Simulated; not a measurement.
# PtSe2 (Sudovikovite, P-3m1): pressure against volume, fitted and tested on a withheld row

The database entry behind the starting cell has ideal inner coordinates that were not refined, so it need not match the best structure at ambient conditions.

System: PtSe2 (Sudovikovite, P-3m1), 2 Se and 1 Pt in the cell. From the study “PtSe2 (Sudovikovite, P-3m1): zone-centre modes under pressure”.

Method: DFT PBEsol+D3(BJ), scalar-relativistic, plane waves, PAW; PAW set soft_1. Settings shared by all rows: cutoff 420 eV, 15×15×8 k-mesh. Spin-orbit coupling is left out, which can matter for the heavy elements here. The PAW files were made for PBE; the program adapts parts of them to the functional of the run, but their partial waves stay those of PBE, an approximation that was not tested in this session. Only the zone centre was solved, so an instability at another wavevector cannot show here.

Each row is one cell with its response, relaxed at fixed volume as far as symmetry leaves anything free; energies are extrapolated to zero smearing, and E0 is that at rest; shape and atoms are relaxed in each cell where symmetry leaves them free; all runs use 15×15×8 k points and Methfessel-Paxton smearing of 0.2 eV.

Computed values, one withheld:

| volume (Å³/atom) | pressure (GPa) |
| --- | --- |
| 16.818 | 12.77 |
| 17.192 | 9.43 |
| 17.565 | 6.53 |
| 17.939 | 4.00 |
| 18.313 | 1.83 |
| 18.5 | 0.87 |
| 18.687 | 0.00 |
| 19.06 | -1.50 |
| 19.434 | ? |
| 19.808 | -3.63 |

What pressure should the row at volume = 19.434 Å³/atom hold? Fit a suitable law to the other rows.

**Law.** The bulk modulus is B = −dP/d ln V, and it changes with volume, so the pressure is fitted as a parabola in u = ln(V/18.5). In symbols, P = c0 + c1 u + c2 u², with pressure in GPa.

**Fit.** Least squares on 9 rows gives c0 = 0.8723, c1 = -90.4461 and c2 = 359.855.

| volume (Å³/atom) | u | computed | fit | computed − fit |
| --- | --- | --- | --- | --- |
| 16.818 | -0.095321 | 12.77 | 12.763 | 0.007 |
| 17.192 | -0.073327 | 9.43 | 9.439 | -0.009 |
| 17.565 | -0.051862 | 6.53 | 6.531 | -0.001 |
| 17.939 | -0.030794 | 4.00 | 3.999 | 0.001 |
| 18.313 | -0.01016 | 1.83 | 1.828 | 0.002 |
| 18.5 | 0 | 0.87 | 0.872 | -0.002 |
| 18.687 | 0.010057 | 0.00 | -0.001 | 0.001 |
| 19.06 | 0.029821 | -1.50 | -1.505 | 0.005 |
| 19.808 | 0.068315 | -3.63 | -3.627 | -0.003 |

At V = 18.5, where u = 0, the slope gives B = −dP/d ln V = 90.4 GPa. The fit crosses zero pressure at u = 0.01, V = 18.69 Å³/atom.

**Prediction.** At volume = 19.434 Å³/atom, u = 0.049253, so the law predicts -2.710 GPa. The computed value is -2.71 GPa, within one unit of its last digit of the prediction. The row lies between fitted rows, so this is an interpolation. The miss is of the size of the rounding of the printed values.

Wall times in the study that this comes from, which may hold more runs than are used here (PBEsol+D3(BJ), PtSe2, 3 atoms, k-mesh 15×15×8, cutoff 420 eV), all on 4 threads of Arm Neoverse V1, shared host:

| run | runs | wall time |
| --- | --- | --- |
| cell relaxation | 11 | 19 to 38 s each |
| DFPT phonons | 10 | 1.7 to 2 min each |

[Hosts, paths, dates, database ids (printed as entryN), source tags and the programs' standing remarks are cut or masked in the printed files.]
